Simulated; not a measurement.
# The (100) face of bcc Mo (8-atom slab): surface electronic structure, part 2 of 3

Wanted: the bands by layer, the work function or ionisation potential, and valence spectra of the (100) face of bcc Mo (8-atom slab).

DFT, PBEsol, plane-wave PAW, default files, scalar-relativistic.

So far, work function, upper face (eV): step 3 (relaxation) 3.95.

## 4. Bands by layer

The main run: bands along the zone's path, each state's share in the top and middle regions, the DOS and the planar potential.

The input, input.yaml:

```yaml
crystal:
  lattice:
    - [3.14683, 0.0, 0.0]
    - [0.0, 3.14683, 0.0]
    - [0.0, 0.0, 24.013905]
  atoms:
    - { symbol: Mo, position: [1.0, 1.0, 0.7195441917] }
    - { symbol: Mo, position: [0.5, 0.5, 0.6636009094] }
    - { symbol: Mo, position: [1.0, 1.0, 0.5957667953] }
    - { symbol: Mo, position: [0.5, 0.5, 0.532760499] }
    - { symbol: Mo, position: [1.0, 1.0, 0.467239501] }
    - { symbol: Mo, position: [0.5, 0.5, 0.4042332047] }
    - { symbol: Mo, position: [1.0, 1.0, 0.3363990906] }
    - { symbol: Mo, position: [0.5, 0.5, 0.2804558083] }
kpoints:
  mp_grid: { grid: [12, 12, 1] }
scf:
  occupations: { method: fermi_dirac, width: 0.05 }
  n_extra_bands: 9
hamiltonian:
  xc: pbesol
  pseudopotentials: { kind: paw }
output:
  forces: true
  write_potential: true
  volumetric_format: []
  dos:
    projected: true
    de: 0.05
    e_range: [-30, 12]
    method: { smearing: { sigma: 0.15, scheme: gaussian } }
  eigenstates:
    kpoints:
      - [0.5, 0.5, 0.0]
      - [0.475, 0.475, 0.0]
      - [0.45, 0.45, 0.0]
      - [0.425, 0.425, 0.0]
      - [0.4, 0.4, 0.0]
      - [0.375, 0.375, 0.0]
      # [... 40 more points ...]
      - [0.5, 0.42857143, 0.0]
      - [0.5, 0.46428571, 0.0]
    e_range: [-8.0, 4.0]
    unfold:
      supercell_matrix: [[1, 0, 0], [0, 1, 0], [0, 0, 1]]
      layers:
        axis: 3
        edges: [0.113885, 0.370316, 0.410139, 0.589861, 0.629683, 0.886114]
```

Command:

```bash
$ dft run input.yaml --threads 8 --pin off --max-ram 23552MiB --backend cpu --events-out ev --progress --plain --runs-dir out
```

Numbers of over 12 decimals in the logs are rounded to 6 here.

Log:

```text
[...]
Crystal: 8 atoms, lattice volume = 237.799 Å³
Basis set: ecut = 420 eV, 4697 PW (Γ), exchange–correlation on 48×48×324 points (8 copies of the dense FFT grid, shifted against one another)
Bands: 65, of which v1, the nominal top of the filled ones, is band 56 counted from 1 (55 counted from 0)
Symmetry: 16 space group operations
[...]
k-points: 28 of 144
[...]
SCF iter   1: F=—  HF=-39175.422429 eV  |F-HF|=—  |Δ(HF+E_count)|=         —  Δρ=8.12e-3  dr2=4.41e-1  ethr=1.77e-3  ⟨swp⟩=9.0  Hψ=8486  notcnv=0
[...]
SCF iter   8: F=-39175.384075 eV  HF=-39175.384075 eV  |F-HF|=5.16e-8  |Δ(HF+E_count)|=   2.22e-7  Δρ=3.95e-6  dr2=8.51e-8  ethr=8.93e-11  ⟨swp⟩=15.9  Hψ=16780  notcnv=0
SCF 1 converged in 8 iterations: F = -39175.384075 eV  dr2 = 8.51e-8
[...]
SCF converged after 8 iterations
Free energy (F): -39175.384075 eV
[...]
Internal energy: -39175.326400 eV  (E = F + TS)
E sigma→0 (E₀):  -39175.355237 eV
Entropy (-TS):   -0.057676 eV (-7.209 meV/atom)
Fermi energy:    9.143058 eV
[...]
--- Forces (eV/Å), atoms counted from 1 ---
  atom   1  Mo     0.00000000     0.00000000     0.06597487
  atom   2  Mo    -0.00000000     0.00000000    -0.01110193
  atom   3  Mo     0.00000000     0.00000000    -0.07265659
  atom   4  Mo    -0.00000000     0.00000000     0.32748590
  atom   5  Mo    -0.00000000     0.00000000    -0.32748590
  atom   6  Mo     0.00000000     0.00000000     0.07265659
  atom   7  Mo    -0.00000000     0.00000000     0.01110193
  atom   8  Mo     0.00000000     0.00000000    -0.06597487
  max |Σ_I F_I| component: 5.05e-28 eV/Å
--- Band table (eV; the first three rows and the last of 28) ---
  k-point 0: bands = [... 52 lower, 8.2774, 8.6250, 8.7220, 8.7220, 9.0983, 9.1212, 9.1287, 9.2907, ... 5 higher]
  k-point 1: bands = [... 52 lower, 8.5096, 8.6497, 8.7213, 8.8763, 8.9990, 9.0688, 9.2373, 9.3416, ... 5 higher]
  k-point 2: bands = [... 52 lower, 8.4301, 8.5808, 8.5973, 8.9899, 9.1420, 9.3942, 9.6148, 9.7452, ... 5 higher]
  k-point 27: bands = [... 52 lower, 9.4900, 9.4900, 10.5759, 10.5759, 11.0198, 11.0198, 11.3159, 11.3159, ... 5 higher]
```

The job ended after 11 s (8 threads of Arm Neoverse V1, shared host; peak memory 1.2 GiB; 81 s of CPU time).

Numbers from this step:

| Item | Value |
| --- | --- |
| free energy | -39175.3841 eV |
| energy at zero smearing | -39175.3552 eV |
| smearing term TS | 0.05768 eV |
| Fermi energy | 9.143 eV |
| zero of energy | Fermi level |
| share of occupied states in no projected shell | 0.0114 of the occupied states in the window |
| DOS at the Fermi level | 7.027 states/eV/cell |
| work function, upper face | 3.943 eV |
| work function, lower face | 3.943 eV |

A(k,E), total over k along the path and E. Zero: Fermi level.

Ten even steps from '_' (0.0 eV⁻¹) to '@' (12.0 eV⁻¹), each cell a mean:
```
____--::__::::::--::::--..----==**------......::::::::..____
::____==::......--====::------==::------==--------..__::..::
..::__..==--....::--==####**++--::::::::----------..::__::..
____::__..--====++**##**++**++--::--====::..====--++..::____
::......______....::--++++++==========--++**====--::--....::
..--::::::::::..::..::##@@##==--====::::..____..::====----..
::::==++==------::++##++--++****++++**==::::----------==::::
--++++++++::--==**++--..____--==----::==++++..__::------++--
++----==##%%**++++::__________::==------::::--==--......--++
==++++**##@@**==..__________....::--==--++**##++++**%%##++==
@@%%##**==++@@++====--------::..__..::**##****####++==**%%@@
..::::--==----++--::::::::::--::::..----......::--====--::..
::::------==========--::::::::======--::::------++**==--::::
::..........::--++--::----------++==::::....::--==--::....::
..::--::..........====::::::==++==--==----------..__::--::..
::..________........::======--....::--------::__________..::
______________......................________________________
________________..__..........__..__________________________
__________________..__________..____________________________
____________________..........______________________________
____________________________________________________________
____________________________________________________________
```
Columns: k along the path (Å⁻¹) from 0 to 3.41; rows upwards: E (eV) from -7.7 to 0.981.

A(k,E), top over k along the path and E. Zero: Fermi level.

Ten even steps from '0' (0.01 eV⁻¹) to '9' (3.48 eV⁻¹), each cell a mean:
```
005212321122123452221012232210
200631223442233312223333421202
010164222348975321112224413010
001014668897676423331144351100
211000022335554543335533322012
122222212114552234221000133331
225533321353124554742232233422
466642223420001332235510123464
643488655100000133332134211246
344457531000001122334565568743
554435865433322201145556653445
011232243222233222431112343210
222222233321112455312222332222
110010113223332232221123211011
011100011343224422333321000110
000000001012331111111110000000
000000000100000100000000000000
000000000011111000000000000000
000000000000000000000000000000
000000000000000000000000000000
000000000000000000000000000000
000000000000000000000000000000
```
Columns: k along the path (Å⁻¹) from 0 to 3.41; rows upwards: E (eV) from -7.7 to 0.981.

A(k,E), middle over k along the path and E. Zero: Fermi level.

Ten even steps from '0' (0.0 eV⁻¹) to '9' (6.1 eV⁻¹), each cell a mean:
```
000000013212022342321002200000
200000001331112223332222100002
020000000123333222112321100020
002000001122221112331122110200
101100000123322112323433212101
111210101126863222110000233211
002222222564245443321122222210
122342355420002321123200232111
212345433100000232111112210112
334468520000000013212442235433
987533532222211100255555433689
122332232111111000111111124321
011224432321112212222333452110
000111124112222243211012442000
123211101321112433321123102321
210000110023332112333320000012
000000011000100011000000000000
000000001000000010000000000000
000000000110000100000000000000
000000000011111000000000000000
000000000000000000000000000000
000000000000000000000000000000
```
Columns: k along the path (Å⁻¹) from 0 to 3.41; rows upwards: E (eV) from -7.7 to 0.981.

Peaks of A(k,E) at the labelled points: for each region the eleven nearest the zero at most, each over 6 % of that point's highest, and the highest may be left out; weight and spread sum the levels within three half widths or 0.3 eV, so near peaks share levels. Peaks of the spectral function, the first 40 of 78 rows:

| point | weight on | E (eV) | A (1/eV) | weight near the peak | rms spread of levels (eV) |
| --- | --- | --- | --- | --- | --- |
| M | total | -4.16 | 8.271 | 2 | 0 |
| M | total | -3.18 | 20.09 | 6 | 0.04 |
| M | total | -2.82 | 9.51 | 2 | 0 |
| M | total | -2.26 | 15.67 | 4 | 0.019 |
| M | total | -1.76 | 8.572 | 2 | 0 |
| M | total | -0.92 | 8.1 | 2 | 0 |
| M | total | 0.34 | 8.083 | 2 | 0 |
| M | top | -4.16 | 2.278 | 0.558 | 0 |
| M | top | -3.14 | 3.617 | 0.971 | 0.032 |
| M | top | -2.82 | 2.313 | 0.496 | 0 |
| M | top | -2.26 | 5.293 | 1.362 | 0.019 |
| M | top | -1.76 | 3.177 | 0.752 | 0 |
| M | top | -0.92 | 2.317 | 0.571 | 0 |
| M | top | 0.34 | 1.631 | 0.399 | 0 |
| M | middle | -4.16 | 1.54 | 0.35 | 0 |
| M | middle | -3.2 | 10.22 | 3.143 | 0.042 |
| M | middle | -2.84 | 3.267 | 1.489 | 0.151 |
| M | middle | -2.26 | 3.302 | 0.821 | 0.019 |
| M | middle | -1.76 | 1.657 | 0.374 | 0 |
| M | middle | -0.92 | 2.424 | 0.599 | 0 |
| M | middle | 0.34 | 3.757 | 0.939 | 0 |
| Γ | total | -3.92 | 4.577 | 1 | 0 |
| Γ | total | -3.48 | 5.063 | 3 | 0.116 |
| Γ | total | -3.24 | 8.216 | 3 | 0.116 |
| Γ | total | -1.54 | 5.525 | 2 | 0.121 |
| Γ | total | -1.2 | 17.92 | 6 | 0.076 |
| Γ | total | -0.86 | 10.23 | 3 | 0.089 |
| Γ | total | -0.44 | 10.81 | 3 | 0.046 |
| Γ | total | -0.02 | 13.87 | 5 | 0.086 |
| Γ | total | 0.14 | 10.99 | 6 | 0.149 |
| Γ | total | 0.38 | 5.625 | 3 | 0.11 |
| Γ | top | -3.92 | 0.922 | 0.187 | 0 |
| Γ | top | -3.48 | 1.891 | 0.906 | 0.124 |
| Γ | top | -3.24 | 2.094 | 0.906 | 0.124 |
| Γ | top | -1.54 | 0.909 | 0.34 | 0.12 |
| Γ | top | -1.16 | 2.485 | 1.566 | 0.159 |
| Γ | top | -1.06 | 2.544 | 1.566 | 0.159 |
| Γ | top | -0.86 | 2.994 | 0.982 | 0.092 |
| Γ | top | -0.42 | 3.765 | 1.021 | 0.044 |
| Γ | top | -0.02 | 5.661 | 1.924 | 0.082 |

The DOS has structure finer than the step of the table below, so its rows give means over 0.5 eV, whole bins alone (the curve runs from -8.72 to 0.775 eV). Peaks (eV: height): total -3.92: 11.4, -3.12: 13.9, -1.62: 11.7, -0.42: 10.5; Mo 4d -3.92: 9.52, -3.12: 13.0, -1.62: 10.1, -0.42: 9.64; Mo 5s -4.72: 2.11, -3.83: 1.76, -3.33: 1.09, -1.52: 1.33; Mo 5p* -3.12: 0.229, -1.73: 0.366, -0.03: 0.400, 0.38: 0.375.

* holds the states left over by the projection beside any projected weight of its own. The DOS by E, zero at the Fermi level; means over each step; values in states/eV/cell:

| E (eV) | total | Mo 4d | Mo 5s | Mo 5p* |
| --- | --- | --- | --- | --- |
| -7.5 | 3.4e-5 | 0 | 3.3e-5 | 0 |
| -7.0 | 0.0854 | 3.3e-4 | 0.0840 | 0.00101 |
| -6.5 | 0.306 | 0.00404 | 0.296 | 0.00587 |
| -6.0 | 0.540 | 0.0208 | 0.504 | 0.0150 |
| -5.5 | 1.06 | 0.266 | 0.767 | 0.0304 |
| -5.0 | 4.78 | 3.33 | 1.38 | 0.0773 |
| -4.5 | 7.88 | 6.24 | 1.52 | 0.127 |
| -4.0 | 9.79 | 8.28 | 1.34 | 0.168 |
| -3.5 | 9.23 | 8.07 | 1.01 | 0.158 |
| -3.0 | 13.0 | 12.3 | 0.487 | 0.221 |
| -2.5 | 10.1 | 9.58 | 0.344 | 0.194 |
| -2.0 | 9.62 | 8.72 | 0.641 | 0.254 |
| -1.5 | 10.3 | 8.85 | 1.11 | 0.347 |
| -1.0 | 6.25 | 5.19 | 0.750 | 0.311 |
| -0.5 | 9.03 | 8.19 | 0.575 | 0.267 |
| 0.0 | 7.11 | 6.22 | 0.566 | 0.324 |
| 0.5 | 6.03 | 5.18 | 0.559 | 0.290 |

This run's widths, added to any smearing of the DOS itself: Gaussian 0.15 eV, Lorentzian 0.1 eV. Intensity against binding energy, zero at the Fermi level; values in % of the maximum within 13 eV:

| binding energy (eV) | 21.2 eV | 40.8 eV | 1486.7 eV | 8047.8 eV |
| --- | --- | --- | --- | --- |
| -1.0 | 0.867 | 0.937 | 0.868 | 0.941 |
| -0.5 | 1.89 | 2.07 | 1.89 | 2.00 |
| 0.0 | 29.3 | 32.5 | 29.1 | 30.2 |
| 0.5 | 68.7 | 77.9 | 67.5 | 67.1 |
| 1.0 | 42.5 | 45.0 | 43.6 | 55.4 |
| 1.5 | 73.0 | 75.0 | 74.8 | 90.7 |
| 2.0 | 70.1 | 72.0 | 70.5 | 71.5 |
| 2.5 | 78.1 | 81.4 | 77.3 | 68.1 |
| 3.0 | 98.9 | 99.2 | 98.7 | 87.7 |
| 3.5 | 63.2 | 64.6 | 64.5 | 76.8 |
| 4.0 | 67.7 | 66.8 | 70.4 | 92.0 |
| 4.5 | 49.9 | 48.6 | 53.2 | 82.7 |
| 5.0 | 27.7 | 26.6 | 31.1 | 63.6 |
| 5.5 | 3.50 | 3.50 | 5.63 | 28.5 |
| 6.0 | 1.08 | 1.13 | 2.36 | 16.3 |
| 6.5 | 0.594 | 0.624 | 1.33 | 9.35 |
| 7.0 | 0.388 | 0.399 | 0.607 | 2.98 |
| 7.5 | 0.285 | 0.288 | 0.317 | 0.637 |
| 8.0 | 0.223 | 0.226 | 0.241 | 0.415 |
| 8.5 | 0.181 | 0.183 | 0.192 | 0.308 |

Maxima picked by a test of local sharpness, so broad peaks and shoulders can be missing; peaks within 0.45 eV of a curve's cut are left out. Valence peaks, by row:

| photon energy (eV) | binding energy (eV) | height (% of the maximum within 13 eV) | main shell | its share (%) |
| --- | --- | --- | --- | --- |
| 21.2 | 3.9 | 70.22 | Mo 4d | 99.76 |
| 21.2 | 3.05 | 100 | Mo 4d | 99.89 |
| 21.2 | 1.7 | 79.22 | Mo 4d | 99.77 |
| 21.2 | 0.4 | 71.68 | Mo 4d | 99.84 |
| 40.8 | 3.9 | 69.74 | Mo 4d | 99.51 |
| 40.8 | 3.05 | 100 | Mo 4d | 99.85 |
| 40.8 | 1.7 | 81.46 | Mo 4d | 99.69 |
| 40.8 | 0.4 | 81.92 | Mo 4d | 99.83 |
| 1487 | 3.9 | 73.36 | Mo 4d | 94.14 |
| 1487 | 3.1 | 100 | Mo 4d | 98.04 |
| 1487 | 1.7 | 80.46 | Mo 4d | 96.15 |
| 1487 | 0.4 | 70.15 | Mo 4d | 97.55 |
| 8048 | 6.65 | 9.601 | Mo 5s | 95.99 |
| 8048 | 5.55 | 28.76 | Mo 5s | 92.42 |
| 8048 | 4.7 | 91.64 | Mo 5s | 63.87 |
| 8048 | 3.9 | 100 | Mo 4d | 51.01 |
| 8048 | 3.2 | 97.17 | Mo 4d | 71.54 |
| 8048 | 1.6 | 94.36 | Mo 4d | 59.57 |
| 8048 | 0.45 | 68.57 | Mo 4d | 72.85 |

The planar mean, electrostatic potential oscillates, so the rows of the table below give means over windows of 1.48 Å about each position, cut where the curve ends. Its maxima inside the range that stand out by 2 % of the span (Å: eV): 7.4: -13.0, 8.9: -7.94, 10.5: -9.99, 12.0: -8.84, 13.5: -9.99, 15.1: -7.94, 16.6: -13.0. Its minima: 6.8: -16.3, 8.0: -16.5, 9.8: -16.2, 11.3: -16.3, 12.7: -16.3, 14.2: -16.2, 16.0: -16.5, 17.2: -16.3.

From the Fermi level. Table of planar mean, electrostatic potential by z; means over each step:

| z (Å) | planar mean, electrostatic potential (eV) |
| --- | --- |
| 0.74 | 3.94 |
| 2.22 | 3.94 |
| 3.70 | 3.88 |
| 5.18 | 2.14 |
| 6.66 | -12.4 |
| 8.14 | -13.5 |
| 9.62 | -12.9 |
| 11.10 | -13.2 |
| 12.58 | -12.9 |
| 14.06 | -13.1 |
| 15.54 | -12.5 |
| 17.02 | -14.1 |
| 18.50 | -0.0335 |
| 19.98 | 3.81 |
| 21.46 | 3.94 |
| 22.94 | 3.94 |

Shapes are the site's partial DOS without matrix elements, which overweights lines from ligand s bands. Table of intensity, Mo L-beta2 by emission energy less the core level's binding energy, zero at the Fermi level; read off at these points:

emission energy less the core level's binding energy (eV), intensity, Mo L-beta2 (% of the unpolarised maximum) and a bar:
```
    -8.50        5.4 
    -8.00        6.6 
    -7.50        8.4 #
    -7.00       11.0 ##
    -6.50       15.1 ###
    -6.00       21.9 #####
    -5.50       32.9 #########
    -5.00       48.2 ##############
    -4.50       65.1 ###################
    -4.00       80.3 ########################
    -3.50       92.2 ############################
    -3.00       99.1 ##############################
    -2.72      100.0 ##############################
    -2.50       99.2 ##############################
    -2.00       94.3 ############################
    -1.50       86.2 ##########################
    -1.00       75.9 ######################
    -0.50       63.5 ##################
     0.00       48.1 ##############
     0.50       32.6 #########
     1.00       21.4 #####
```

Window up to 0.8 eV. Shell moments, by row:

| element | shell | occupied states an atom | centre of occupied part (eV) | rms width of occupied part (eV) | centre up to the window's top (eV) | rms width up to the window's top (eV) |
| --- | --- | --- | --- | --- | --- | --- |
| Mo | 5s | 0.6912 | -3.497 | 1.749 | -3.198 | 1.974 |
| Mo | 5p* | 0.1455 | -2.194 | 1.461 | -1.743 | 1.65 |
| Mo | 4d | 5.16 | -2.527 | 1.361 | -2.245 | 1.559 |

The spectra weight each projected shell by its atomic cross section (Dirac–Hartree–Slater) and angular factor, for linear light with the analyser at 10° from the polarisation. Broadening, on top of any smearing of the DOS itself: a Gaussian of 0.15 eV and a Lorentzian of 0.1 eV plus 0 times the binding energy (full widths), Fermi edge at 20 K. Each atom is damped by exp[−depth/(λ cos θ)], θ = 0° from the normal, λ from the universal curve. Curves are cut 10 eV under the photon energy, above any shell that the free atom's threshold puts out of reach, or at the lower edge of the window: 8.8 eV at 21.2 eV, 8.8 eV at 40.8 eV, 8.8 eV at 1486.7 eV and 8.8 eV at 8047.8 eV. A star in tables and legends marks shells that hold the states left over by the projection (1.1 % of the filled ones), a stand-in for orbitals that the files don't project on. Dipole terms alone, which is rough above 3 keV; no background, satellites or final-state effects.

How the area divides among the shells (%):

| shell | 21.2 eV | 40.8 eV | 1486.7 eV | 8047.8 eV |
| --- | --- | --- | --- | --- |
| Mo 5s | 0.1 | 0.3 | 4.4 | 41.8 |
| Mo 4d | 99.8 | 99.6 | 95.3 | 57.1 |

Cross sections used, in Mb an electron:

| shell | 21.2 eV | 40.8 eV | 1486.7 eV | 8047.8 eV |
| --- | --- | --- | --- | --- |
| Mo 5s | 0.022 | 0.027 | 2.2e-4 | 7.6e-6 |
| Mo 4d | 5.0 | 1.6 | 8.4e-4 | 2.5e-6 |

Regions along c: top from 15.1 to 21.3 Å, middle from 9.8 to 14.2 Å.

States with weight above 0.08 nearest the zero at M of the zone, within the window kept, -6.9 to 1.1 eV (levels that the program groups as degenerate share a row):

| E (eV) | weight, total | weight, top | weight, middle |
| --- | --- | --- | --- |
| -4.16 | 2.00 | 0.56 | 0.35 |
| -3.23 | 2.00 | 0.11 | 1.50 |
| -3.17 | 2.00 | 0.33 | 0.81 |
| -3.13 | 2.00 | 0.53 | 0.84 |
| -2.83 | 2.00 | 0.50 | 0.65 |
| -2.28 | 2.00 | 0.67 | 0.37 |
| -2.25 | 2.00 | 0.69 | 0.45 |
| -1.76 | 2.00 | 0.75 | 0.37 |
| -0.93 | 2.00 | 0.57 | 0.60 |
| 0.35 | 2.00 | 0.40 | 0.94 |

States with weight above 0.08 nearest the zero at Γ of the zone, within the window kept, -6.9 to 1.1 eV (levels that the program groups as degenerate share a row):

| E (eV) | weight, total | weight, top | weight, middle |
| --- | --- | --- | --- |
| -1.17 | 2.00 | 0.32 | 0.82 |
| -1.05 | 1.00 | 0.37 | 0.10 |
| -0.87 | 2.00 | 0.61 | 0.50 |
| -0.52 | 1.00 | 0.29 | 0.41 |
| -0.42 | 2.00 | 0.73 | 0.39 |
| -0.04 | 1.00 | 0.29 | 0.37 |
| -0.02 | 1.00 | 0.49 | 0.01 |
| -0.01 | 1.00 | 0.49 | 0.00 |
| 0.15 | 2.00 | 0.65 | 0.49 |
| 0.38 | 1.00 | 0.14 | 0.44 |

States with weight above 0.08 nearest the zero at X of the zone, within the window kept, -6.9 to 1.1 eV (levels that the program groups as degenerate share a row):

| E (eV) | weight, total | weight, top | weight, middle |
| --- | --- | --- | --- |
| -3.24 | 2.00 | 0.28 | 1.09 |
| -3.17 | 2.00 | 0.69 | 0.44 |
| -2.70 | 2.00 | 0.63 | 0.33 |
| -2.65 | 2.00 | 0.30 | 0.95 |
| -1.92 | 2.00 | 0.60 | 0.33 |
| -1.84 | 2.00 | 0.62 | 0.72 |
| -0.73 | 2.00 | 0.61 | 0.67 |
| -0.70 | 2.00 | 0.44 | 0.71 |
| 0.12 | 2.00 | 0.35 | 0.95 |
| 0.47 | 2.00 | 0.56 | 0.61 |

The largest force component on a free atom is 0.073 eV/Å, so the geometry isn't quite at rest for these settings. At the Fermi level the DOS is 7.03 states/eV a cell, and on the broadened curves Mo 4d holds 86 % of the total there.

(Continued in part 3 of 3.)

[Logs are printed without paths, hosts, clocks, repeated set-up lines and the standing remarks that a program may print on its own settings, such as how far it seeks lower states.]

[Hosts, paths, dates, database ids (printed as entryN), source tags and the programs' standing remarks are cut or masked in the printed files.]

[Maps of the electrostatic potential energy from the program leave out the sawtooth potential of an applied field or a dipole correction, so their vacuum need not be flat; work functions include it.]
